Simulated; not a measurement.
# The valence band of SnS as photoemission sees it, part 2 of 2

What would valence photoemission of SnS look like, and what sets its shape?

DFT, PBEsol, plane-wave PAW, default files, scalar-relativistic (the session's first sound run).

So far. Step 5 (Norm-conserving files): The gap on the path, least direct gap on the path and gap on the k-mesh move by 0.01 eV at most against the base run, so this change doesn't matter for them. Step 5 (Norm-conserving files): On this path the gap is indirect, 0.74 eV, with the valence top between Γ and Z and the conduction bottom between Y and Γ. The least direct gap is 0.85 eV.

## (6) Other settings

This step: DFT, PBEsol, plane-wave PAW, default files, scalar-relativistic; changed: scf.occupations.method = "methfessel_paxton", scf.occupations.width = 0.15.

Some settings are changed to see whether the read-outs move.

input.yaml reads:

```yaml
crystal:
  lattice:
    - [11.2, 0.0, 0.0]
    - [0.0, 3.987, 0.0]
    - [0.0, 0.0, 4.334]
  atoms:
    - { symbol: Sn, position: [0.8806, 0.75, 0.8802] }
    - { symbol: Sn, position: [0.6194, 0.25, 0.3802] }
    - { symbol: Sn, position: [0.3806, 0.75, 0.6198] }
    - { symbol: Sn, position: [0.1194, 0.25, 0.1198] }
    - { symbol: S, position: [0.1492, 0.75, 0.5207] }
    - { symbol: S, position: [0.3508, 0.25, 0.0207] }
    - { symbol: S, position: [0.6492, 0.75, 0.9793] }
    - { symbol: S, position: [0.8508, 0.25, 0.4793] }
kpoints:
  mp_grid: { grid: [2, 6, 6] }
scf:
  occupations: { method: methfessel_paxton, width: 0.15 }
  n_extra_bands: 20
hamiltonian:
  xc: pbesol
  pseudopotentials: { kind: paw }
output:
  forces: true
  stress: true
  dos:
    projected: true
    de: 0.05
    e_range: [-30, 12]
    nscf_kmesh: { grid: [4, 10, 10] }
```

Run with:

```sh
$ dft run input.yaml --threads 2 --pin off --max-ram 4096MiB --backend cpu --events-out ev --progress --plain --runs-dir out
```

Run time: 46 s. Hardware: 2 threads of Arm Neoverse V2, shared host; peak memory 0.8 GiB; 91 s of CPU time.

Numbers from this step:

* free energy: -27342.5329 eV
* Fermi energy: 8.489 eV
* pressure: -0.7649 GPa
* gap on the k-mesh: 0.7888 eV
* share of occupied states in no projected shell: 0.0036 of the occupied states in the window

The DOS has structure finer than the step of the table below, so its rows give means over 2 eV, whole bins alone (the curve runs from -22.6 to 7.69 eV). Peaks (eV: height): total -21.1: 298; S 3p -6.6: 1.94, -2.6: 5.20, -2.1: 7.09, -0.5: 3.87; Sn 5p -12.3: 1.77, 2.0: 3.82, 3.2: 5.16, 4.5: 3.83; Sn 5s -13.4: 0.438, -7.1: 2.68, -6.6: 3.06, -0.5: 1.73; S 3s -12.2: 10.7.

Table of DOS by E, zero at the valence-band maximum; means over each step; values in states/eV/cell:

```tsv
E (eV)	total	S 3p	Sn 5p	Sn 5s	S 3s	Sn 4d
-20	2.40	0.00140	8.7e-4	1.1e-4	2.6e-4	2.39
-18	0	0	0	0	0	0
-16	0	0	0	0	0	0
-14	0.831	0.0128	0.139	0.133	0.544	0.00109
-12	3.17	0.0232	0.464	0.142	2.51	0.0185
-10	0	0	0	0	0	0
-8	1.78	0.537	0.102	1.07	0.0734	0.00159
-6	2.21	0.712	0.158	1.13	0.209	0.00217
-4	4.41	2.77	1.35	0.175	0.0782	0.00838
-2	5.71	4.01	1.09	0.462	0.0701	0.0118
0	1.89	1.06	0.310	0.464	0.0230	0.00181
2	4.06	0.732	2.54	0.225	0.271	0.00257
4	5.76	1.21	3.47	0.124	0.111	0.00232
6	3.89	0.580	1.47	0.0368	0.0446	7.0e-4
```

Side by side:

```tsv
quantity	this run	base run	difference
gap on the k-mesh (eV)	0.78884	0.78884	-4.7e-6
```

The gap on the k-mesh moves by 0.00 eV at most against the base run, and the converged energy is the same to the last digits.

## (7) Other settings

This step: DFT, PBEsol, plane-wave PAW, default files, scalar-relativistic; changed: scf.mixing.preconditioner = "local_kerker", basis.ecutrho_ratio = 4.

Changes to input.yaml since step 6:

```diff
@@ -17,4 +17,5 @@
 scf:
-  occupations: { method: methfessel_paxton, width: 0.15 }
+  occupations: { method: fermi_dirac, width: 0.02 }
   n_extra_bands: 20
+  mixing: { preconditioner: local_kerker }
 hamiltonian:
@@ -30 +31,3 @@
     nscf_kmesh: { grid: [4, 10, 10] }
+basis:
+  ecutrho_ratio: 4
```

Run time: 48 s. Hardware: 2 threads; peak memory 0.8 GiB.

Numbers from this step:

```
Fermi energy : 8.486 eV
pressure     : -0.7650 GPa
```

Side by side:

```tsv
quantity	this run	base run	difference
gap on the k-mesh (eV)	0.78884	0.78884	2.0e-6
```

The gap on the k-mesh moves by 0.00 eV at most against the base run, and the converged energy is the same to the last digits.

## (8) Outcome

```
least gap on the mesh and the path                           : 0.74 eV
strongest listed peak within 13 eV of the zero, at 1486.7 eV : 12.4 eV binding, mostly S 3s
strongest listed peak within 13 eV of the zero, at 21.2 eV   : 2.3 eV binding, mostly S 3p
PBEsol (70 s on 2 threads)                                   : gap 0.74 eV, highest Al Kα peak within 13 eV at 12.4 eV (S 3s)
LDA (65 s on 2 threads)                                      : gap 0.77 eV, highest Al Kα peak within 13 eV at 12.3 eV (S 3s)
norm-conserving files (4.4 min on 2 threads)                 : gap 0.74 eV, highest Al Kα peak within 13 eV at 12.4 eV (S 3s)
other settings (46 s on 2 threads)                           : gap 0.79 eV, highest Al Kα peak within 13 eV at 12.3 eV (S 3s)
other settings #2 (48 s on 2 threads)                        : gap 0.79 eV, highest Al Kα peak within 13 eV at 12.3 eV (S 3s)
```

**Reading.** SnS is an insulator or semiconductor at the base level (gap 0.74 eV), and its valence spectrum changes with photon energy as the shells' cross sections do. At 21.2 eV the valence spectrum has its highest listed peaks within 10.8 eV at 1.1 eV (S 3p) and 2.3 eV (S 3p). At 1486.7 eV the valence spectrum has its highest listed peaks within 13 eV at 0.9 eV (mixed, S 3p leading), 2.3 eV (S 3p), 6.9 eV (Sn 5s) and 12.4 eV (S 3s), and the deeper Sn 4d line at 21.1 eV is higher still (without the spin–orbit splitting that a measurement shows). The shell named is the one with most of the intensity, cross sections included, not always the one with most states there. In the main run, from 1486.7 eV towards hard X-rays the Sn 5s share grows by 9 points, as its cross section falls more slowly with photon energy than those of the shells it gains on. With LDA, the gap on the path moves from 0.74 to 0.77 eV. With potentials nc, the gap on the path stays within 0.02 eV. At 21.2 eV the area is led by S 3p (83 %), at 5950 eV by Sn 4d (73 %), a shell that the model's window at 21.2 eV leaves out. These are Kohn–Sham levels; self-energy shifts and satellites are missing. Semilocal functionals underbind filled localised shells, so the Sn 4d peak should lie deeper in a measurement, and spin–orbit coupling splits d and f lines of heavy atoms. Each run has its own recipe for the spectra (widths, photon energies, in some runs the light), so peak heights and places can differ between runs for that reason too. Semilocal Kohn–Sham gaps are too small as a rule. Spin–orbit coupling is left out, which matters for the heavy atoms here.

Computed beside measured:

| quantity | measured | PBEsol | LDA | PBEsol norm-conserving |
| --- | --- | --- | --- | --- |
| band gap (least gap) (eV) | 1.09 | 0.74 (-0.35 eV) | 0.77 (-0.32 eV) | 0.74 (-0.35 eV) |

Cost of the run behind each value, in core time: PBEsol 2.3 min, LDA 2.2 min, PBEsol norm-conserving 8.7 min.

Measured values from arxiv:2409.17412 (2024).

**Verdict.** The band gap is off by -0.35 eV at PBEsol. An optical gap can lie under the band gap by the exciton's binding. Spin-orbit coupling, left out here, can change the gap with such heavy elements. Zero-point and thermal motion shift the measured gap. No cell relaxation is part of this session.

[Logs are printed without paths, hosts, clocks, repeated set-up lines and the standing remarks that a program may print on its own settings, such as how far it seeks lower states.]

[Hosts, paths, dates, database ids (printed as entryN), source tags and the programs' standing remarks are cut or masked in the printed files.]

[Maps of the electrostatic potential energy from the program leave out the sawtooth potential of an applied field or a dipole correction, so their vacuum need not be flat; work functions include it.]

[Peak lists hold at most the 14 tallest peaks of each spectrum; further lines can be left out.]
